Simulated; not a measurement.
# EuZn2Ge2: which magnetic order is lowest, part 2 of 2

Does EuZn2Ge2 prefer parallel or opposed moments?

Plane-wave spin-polarised DFT; first run at PBEsol with U = 6 eV on Eu f; each input names its own settings.

So far, largest site moment (μB): step 2 (start 1: ferro +) 6.94; step 3 (order 2, typed as antiferro q=(0,0,1/2) +−) 6.93.

In doubt: couplings from runs with rigid moments are approximate, which bears on exchange couplings and what follows from them.

**4. Run 3 (antiferro q=(0,1/2,0) +−)**

Level of this step: PBEsol with U = 6 eV on Eu f; plane-wave spin-polarised DFT, collinear, default PAW files, self-consistent single point.

The density is converged from the given moments; the state reached depends on that start.

This order needs a doubled cell of 10 atoms.

This run holds the same structure in another cell (b 6.114 → 12.228 Å, c 12.228 → 6.114 Å).

Input file input.yaml:

```yaml
crystal:
  lattice:
    - [-2.1492312549, 2.1492312549, 5.3051807397]
    - [4.2984625098, -4.2984625098, 10.6103614794]
    - [2.1492312549, 2.1492312549, -5.3051807397]
  atoms:
    - { symbol: Eu, position: [0.0, 0.0, 0.0], spin: 7.0 }
    - { symbol: Eu, position: [0.0, 0.5, 0.0], spin: -7.0 }
    - { symbol: Zn, position: [0.25, 0.375, 0.5] }
    - { symbol: Zn, position: [0.25, 0.875, 0.5] }
    - { symbol: Zn, position: [0.75, 0.125, 0.5] }
    - { symbol: Zn, position: [0.75, 0.625, 0.5] }
    - { symbol: Ge, position: [0.61866134, 0.30933067, 0.0] }
    - { symbol: Ge, position: [0.61866134, 0.80933067, 0.0] }
    - { symbol: Ge, position: [0.38133866, 0.19066933, 0.0] }
    - { symbol: Ge, position: [0.38133866, 0.69066933, 0.0] }
magnetization:
  spin_polarized: true
kpoints:
  mp_grid: { grid: [14, 7, 14] }
hamiltonian:
  xc: pbesol
  hubbard:
    sites: [{ species: Eu, l: f, u_eff: 6.0 }]
    projectors: ortho-atomic
scf:
  occupations: { method: fermi_dirac, width: 0.1 }
  lower_state_search: "off"
checkpoint:
  write: ground.run
  compress: false
  write_wavefunctions: false
  write_every: 100000
```

Launch:

```
dft run input.yaml --threads 4 --pin off --max-ram 8192MiB --backend cpu --events-out ev --progress --plain --runs-dir out
```

Numbers of over 12 decimals in the logs are rounded to 6 here.

What it wrote:

```text
[...]
Crystal: 10 atoms, lattice volume = 196.045 Å³
Basis set: ecut = 420 eV, 3829 PW (Γ), FFT grids on a1+a3, a2+2a3, a3
Bands: 92, of which v1, the nominal top of the filled ones, is band 69 counted from 1 (68 counted from 0)
Symmetry: 4 space group operations
[...]
k-points: 372 of 1372
[...]
Starting moments: Σ|m| = 14 μB on 2 of 10 sites
[...]
Free energy (F): -47470.078857 eV
[...]
Internal energy: -47469.976527 eV  (E = F + TS)
E sigma→0 (E₀):  -47470.027692 eV
Entropy (-TS):   -0.102330 eV (-10.233 meV/atom)
Fermi energy:    11.706947 eV
[...]
Occupation matrices written to <dir>
[key lines of the parts left out:]
SCF converged after 18 iterations
Magnetization: 0.0000 μB (69.0000 up, 69.0000 down)
```

Elapsed: 4.7 min, on 4 threads of Arm Neoverse V1, shared host; peak memory 7.1 GiB; 18 min of CPU time.

Site moment by atom:

| atom | site moment (μB) |
| --- | --- |
| Eu1 | 6.93 |
| Eu2 | -6.93 |
| Zn3 | 0.00 |
| Zn4 | 0.00 |
| Zn5 | 0.00 |
| Zn6 | 0.00 |
| Ge7 | 0.00 |
| Ge8 | 0.00 |
| Ge9 | 0.00 |
| Ge10 | 0.00 |

The run ends antiferromagnetic, with moments up to 6.93 μB, 0.510 meV an atom above the first run in free energy.

**5. Start 4: antiferro q=(1/2,1/2,1/2) +−**

This order needs a doubled cell of 10 atoms.

This run holds the same structure in another cell (a 6.114 → 12.228 Å, b 12.228 → 10.610 Å, c 6.114 → 4.298 Å, α 138.8 → 90.0°, β 138.8 → 69.4°, γ 59.6 → 29.8°).

input.yaml, the sections that differ from step 4:

```yaml
crystal:
  lattice:
    - [-4.2984625098, 4.2984625098, 10.6103614794]
    - [0.0, 0.0, 10.6103614794]
    - [0.0, 4.2984625098, 0.0]
  atoms:
    - { symbol: Eu, position: [0.0, 0.0, 0.0], spin: 7.0 }
    - { symbol: Eu, position: [0.5, 0.0, 0.0], spin: -7.0 }
    - { symbol: Zn, position: [0.5, 0.75, 0.5] }
    - { symbol: Zn, position: [0.0, 0.75, 0.5] }
    - { symbol: Zn, position: [0.0, 0.25, 0.5] }
    - { symbol: Zn, position: [0.5, 0.25, 0.5] }
    - { symbol: Ge, position: [0.0, 0.61866134, 0.0] }
    - { symbol: Ge, position: [0.5, 0.61866134, 0.0] }
    - { symbol: Ge, position: [0.0, 0.38133866, 0.0] }
    - { symbol: Ge, position: [0.5, 0.38133866, 0.0] }
kpoints:
  mp_grid: { grid: [7, 14, 14] }
# magnetization, hamiltonian, scf, checkpoint: as in step 4
```

What it wrote:

```text
[...]
Crystal: 10 atoms, lattice volume = 196.045 Å³
Basis set: ecut = 420 eV, 3811 PW (Γ), FFT grids on a1−a2−a3, a2, a3
Bands: 92, of which v1, the nominal top of the filled ones, is band 69 counted from 1 (68 counted from 0)
Symmetry: 16 space group operations
[...]
k-points: 144 of 1372
[...]
Starting moments: Σ|m| = 14 μB on 2 of 10 sites
[...]
Free energy (F): -47470.082609 eV
[...]
Internal energy: -47469.981689 eV  (E = F + TS)
E sigma→0 (E₀):  -47470.032149 eV
Entropy (-TS):   -0.100920 eV (-10.092 meV/atom)
Fermi energy:    11.700434 eV
[...]
Occupation matrices written to <dir>
[key lines of the parts left out:]
SCF converged after 18 iterations
Magnetization: 0.0000 μB (69.0000 up, 69.0000 down)
```

The job ended after 1.9 min (4 threads; peak memory 3.7 GiB; 7.6 min of CPU time).

The run ends antiferromagnetic, with moments up to 6.94 μB, 0.135 meV an atom above the first run in free energy.

**6. Ranking**

Lowest of the starts tried; no proof of the ground state. Ranking, by row:

| typed order | final state | order kept | energy over the lowest (meV an atom) | energy (meV a magnetic atom) | largest moment (μB) | net moment (μB a cell) | atoms |
| --- | --- | --- | --- | --- | --- | --- | --- |
| ferro + | ferromagnetic | yes | 0 | 0 | 6.937 | 7.078 | 5 |
| antiferro q=(1/2,1/2,1/2) +- | antiferromagnetic | yes | 0.135 | 0.675 | 6.938 | 0 | 10 |
| antiferro q=(0,1/2,0) +- | antiferromagnetic | yes | 0.51 | 2.551 | 6.934 | 0 | 10 |
| antiferro q=(0,0,1/2) +- | antiferromagnetic | yes | 0.996 | 4.98 | 6.929 | 0 | 10 |

**7. Check by the couplings**

Couplings from a run on the lowest state (rigid moments), for some of the shells:

| pair | distance (Å) | mean J (meV) | range within the shell (meV) |
| --- | --- | --- | --- |
| Eu–Eu | 4.30 | 0.426 | 0 |
| Eu–Eu | 6.08 | -0.0657 | 0 |
| Eu–Eu | 6.11 | 0.0382 | 0 |
| Eu–Eu | 8.60 | 0.0246 | 0 |
| Eu–Eu | 8.62 | 0.0097 | 0 |
| Eu–Eu | 9.61 | -0.0114 | 0 |
| Eu–Eu | 10.55 | -0.0612 | 0 |

With E = −Σ J e·e over ordered pairs, summed pair by pair out to 10.61 Å, the orders cost (meV a magnetic atom):

| typed order | self-consistent | from the couplings |
| --- | --- | --- |
| ferro + | 0.0 | 0.0 |
| antiferro q=(1/2,1/2,1/2) +- | 0.7 | -0.1 |
| antiferro q=(0,1/2,0) +- | 2.6 | 1.4 |
| antiferro q=(0,0,1/2) +- | 5.0 | 3.2 |

**8. What came out**

```
lowest state found                : ferromagnetic (typed ferro +)
largest site moment in that state : 6.94 μB
net moment a cell in that state   : 7.08 μB
next state                        : antiferromagnetic, 0.675 meV a magnetic atom higher
```

Of the runs that finished, the ferromagnetic state from the start «ferro +» lies lowest, with moments up to 6.94 μB, 0.67 meV a magnetic atom below the next, an antiferromagnetic state. The two lowest states lie so close that the mesh, the functional or spin–orbit coupling could swap them. The moments on Eu change by no more than 1 % between the orders, so they keep their size. The couplings rank the orders otherwise than the self-consistent runs; why was not tested. These are free energies at a smearing of 0.1 eV.

What this leaves open: Only free energies at a smearing of 0.1 eV are compared; with states at the Fermi level the differences shift at zero width. Only the starts of this study were tried, which is no proof of the ground state: further patterns and wavevectors are not in the ranking. The cell is a computed entry of a database, at its computed volume; whether it is the phase that this substance takes at low temperature was not checked, so the results belong to this structure alone. The program's own search for lower states was off in the run that this rests on. The 4f shell is half filled, so it carries no orbital moment to first order.

[Logs and program files are shortened in this print: banners, set-up blocks, solver, clock and traceback lines can be left out without a mark of their own.]

[Logs are printed without paths, hosts, clocks, repeated set-up lines and the standing remarks that a program may print on its own settings, such as how far it seeks lower states.]

[Hosts, paths, dates, database ids (printed as entryN), source tags and the programs' standing remarks are cut or masked in the printed files.]

[Where a cell is said to come from a database of computed structures, the database is the Materials Project.]
